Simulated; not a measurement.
# V_Li in LiF (Fm-3m): charge-transition levels and formation energies, part 2 of 2

Wanted: the transition levels of a vacancy in LiF (Fm-3m), from a cell of 54 host atoms with 1 Li taken out.

Place-levels on PBEsol runs: charge-transition levels and formation energies with image-charge correction and potential alignment at the atomic sites; PAW set soft_1.

So far. Step 3 (Levels against the band edges, PBEsol): Under PBEsol the gap is 9.06 eV, (+1/0) 0.00 (with band filling), (0/−1) 0.34 eV.

## (3) Levels against the band edges, PBEsol (continued)

Chemical potentials of the elements' reference phases, run alike. Formation energy by charge state (elemental references; gap 9.06 eV):

| charge | at valence top (eV) | at conduction bottom (eV) | correction included (eV) |
| --- | --- | --- | --- |
| +1 | 6.78 | 15.84 | -0.24 |
| 0 | 6.78 | 6.78 | 0.00 |
| −1 | 7.12 | -1.93 | 0.44 |

```json
{"Fermi level (eV)": "0.00", "lowest formation energy (eV)": "6.78"}
{"Fermi level (eV)": "0.82", "lowest formation energy (eV)": "6.30"}
{"Fermi level (eV)": "1.65", "lowest formation energy (eV)": "5.48"}
{"Fermi level (eV)": "2.47", "lowest formation energy (eV)": "4.66"}
{"Fermi level (eV)": "3.29", "lowest formation energy (eV)": "3.83"}
{"Fermi level (eV)": "4.11", "lowest formation energy (eV)": "3.01"}
{"Fermi level (eV)": "4.94", "lowest formation energy (eV)": "2.18"}
{"Fermi level (eV)": "5.77", "lowest formation energy (eV)": "1.36"}
{"Fermi level (eV)": "6.59", "lowest formation energy (eV)": "0.53"}
{"Fermi level (eV)": "7.41", "lowest formation energy (eV)": "-0.29"}
{"Fermi level (eV)": "8.23", "lowest formation energy (eV)": "-1.11"}
{"Fermi level (eV)": "9.06", "lowest formation energy (eV)": "-1.93"}
```

## (4) Levels against the band edges, r2SCAN

r2SCAN on the same structure is run to see how far the result rests on the functional, though not on the errors that semilocal functionals share; the sampling changes too, to one point at (¼, ¼, ¼), so differences hold both changes.

qm1.r2scan/input.yaml reads:

```yaml
crystal:
  checkpoint: "../qm1.relax.run"
  host: checkpoint
total_charge: -1
basis:
  ecutwfc: 500
  xc_grid: 2
hamiltonian:
  xc: r2scan
  pseudopotentials: { kind: paw, paw: { folder: soft_1 } }
kpoints:
  mp_grid: { grid: [1, 1, 1], shift: [0.25, 0.25, 0.25] }
scf:
  occupations: { method: fermi_dirac, width: 0.01 }
  max_iter: 80
output:
  forces: true
  eigenvalues: true
  charged_corrections:
    epsilon: 2.09
    static_epsilon: 9.46
    defect_position: [0.666667, 0.666667, 0.333333]
checkpoint:
  write: "../qm1.r2scan.run"
  compress: false
  write_wavefunctions: false
  write_every: 100000
```

Run time: 14 s. Hardware: 4 threads of Arm Neoverse V1, shared host; peak memory 0.99 GiB.

levels.r2scan.yaml reads:

```yaml
host:
  run: host.r2scan.run
  levels_from: { run: edges.r2scan.run }
states: [qm1.r2scan.run, q0_M1.r2scan.run, qp1.r2scan.run, qp1_M2.r2scan.run]
geometry_from:
  qm1.r2scan.run: qm1.relax.run
  q0_M1.r2scan.run: q0_M1.relax_smeared.run
  qp1.r2scan.run: qp1.relax_smeared.run
  qp1_M2.r2scan.run: qp1_M2.relax.run
chemical_potentials:
  Li:
    energy: -205.132397
    dataset: <sha256 of the dataset>
```

The run is started by

```bash
$ dft place-levels levels.r2scan.yaml -- --threads 4 --pin off --max-ram 7536MiB
```

Numbers of over 12 decimals in the logs are rounded to 6 here.

The program printed:

```text
[...]
(0/-1) 0.375 eV above the valence edge, 9.843 eV under the conduction edge
formation energy of charge +1: +7.363 eV with the Fermi level at the valence edge
formation energy of charge 0: +7.363 eV with the Fermi level at the valence edge
formation energy of charge -1: +7.738 eV with the Fermi level at the valence edge
  edges by r2scan of host.levels_from (edges.r2scan.run), its mesh sampled to repeats of 34.00 Å (the valence edge +0.005 eV and the conduction edge -0.218 eV from those of the host's own run), gap 10.218 eV; the host is sampled to repeats of 8.50 Å
[... the lines on each state left out ...]
```

It took 0.29 s on 4 threads.

Under r2SCAN the gap is 10.22 eV, (+1/0) 0.00 (with band filling), (0/−1) 0.38 eV; the stage before (PBEsol, at other k-points) gave a gap of 9.06 eV and levels within 0.03 eV of these.

## (5) What a wrong or other choice does

The levels are placed again with one choice changed, to see how much they rest on it.

levels.try1.yaml is levels.point.yaml with these lines changed:

```diff
-static_epsilon: 9.46
+static_epsilon: 2.09
```

The run is started by

```bash
$ dft place-levels levels.try1.yaml -- --threads 4 --pin off --max-ram 7536MiB
```

The program printed:

```text
[...]
(0/-1) 1.030 eV above the valence edge, 8.028 eV under the conduction edge
formation energy of charge +1: +6.782 eV with the Fermi level at the valence edge
formation energy of charge 0: +6.782 eV with the Fermi level at the valence edge
formation energy of charge -1: +7.812 eV with the Fermi level at the valence edge
vertical -1 to 0: no energy, since no alignment is typed
vertical +1 to 0: no energy, since no alignment is typed
vertical +1 to 0: no energy, since no alignment is typed
  edges by pbesol, gap 9.057 eV; the host is sampled to repeats of 17.00 Å
[... the lines on each state left out ...]
```

Run time: 0.46 s. Hardware: 4 threads of Arm Neoverse V1, shared host.

The change: the electronic dielectric constant for relaxed ions.

Levels in eV above the valence top; the changed ones are not the defect's:

|  | gap (eV) | (+1/0) | (0/−1) |
| --- | --- | --- | --- |
| changed | 9.06 | 0.00 | 1.03 |
| as set up | 9.06 | 0.00 | 0.34 |

The largest shift is 0.69 eV, band-filling terms included.

## (6) Side by side

Levels between neighbouring charges, in eV above each run's own valence top:

|  | gap (eV) | (+1/0) | (0/−1) | CPU time a state at this stage (restarts are quicker than cold starts) |
| --- | --- | --- | --- | --- |
| PBEsol, 2×2×2 shifted mesh | 9.06 | 0.00 | 0.34 | 3.7 min |
| r2SCAN on PBEsol structures, (¼, ¼, ¼) | 10.22 | 0.00 | 0.38 | 2.1 min |

## (7) Results

- gap of the host: 9.06 eV (PBEsol)
- level (plus 1/0): 0.00 eV above the valence top (-0.11 eV above the valence top without the band-filling term)
- level (0/minus 1): 0.34 eV above the valence top
- lowest of the charges placed, just above the valence top (0.02 eV): 0
- lowest of the charges placed, just below the conduction bottom (0.02 eV): −1
- lowest formation energy at mid-gap of the charges run, elemental references: 2.60 eV

Of the charges placed (−1, 0 and +1), the lowest changes at 0.34 eV (0/−1) above the valence top, in a gap of 9.06 eV. (0/−1) lies nearer to a band edge than the share of the finite-size correction in it (0.44 eV), and that correction holds for a localised charge alone. Charges below −1 were not placed, so these runs say nothing of levels that involve them. States placed: +1 at 2 μB and 0 μB; 0 at 1 μB; −1 at 0 μB. Other spin states or structures, where not listed, weren't placed. The program finds carriers beyond a band edge of the host and adds a band-filling term at charge +1 (-0.11 eV); steps to such a charge show no bound level, and a defect level inside a band would be read the same way. The program doubts the alignment of potentials for at least one state, a sign that the cell is small. Limits: the images are only 8.5 Å apart; PBEsol makes the gap too small and tends to spread out bound carriers; where a gas molecule sets a chemical potential or the host's formation energy, its binding is uncorrected.

[Logs are printed without paths, hosts, clocks, repeated set-up lines and the standing remarks that a program may print on its own settings, such as how far it seeks lower states.]

[Hosts, paths, dates, database ids (printed as entryN), source tags and the programs' standing remarks are cut or masked in the printed files.]

[Where a table of states has a column of steps, it counts the stored structures, which are thinned; the runs took as many ionic steps or more.]

[A defect's name tells the site on which it was built; relaxed atoms can leave that site.]

[For some hosts the program warned that the k-mesh of the response run may be too coarse for force constants and the static dielectric constant; such warnings are not shown here.]
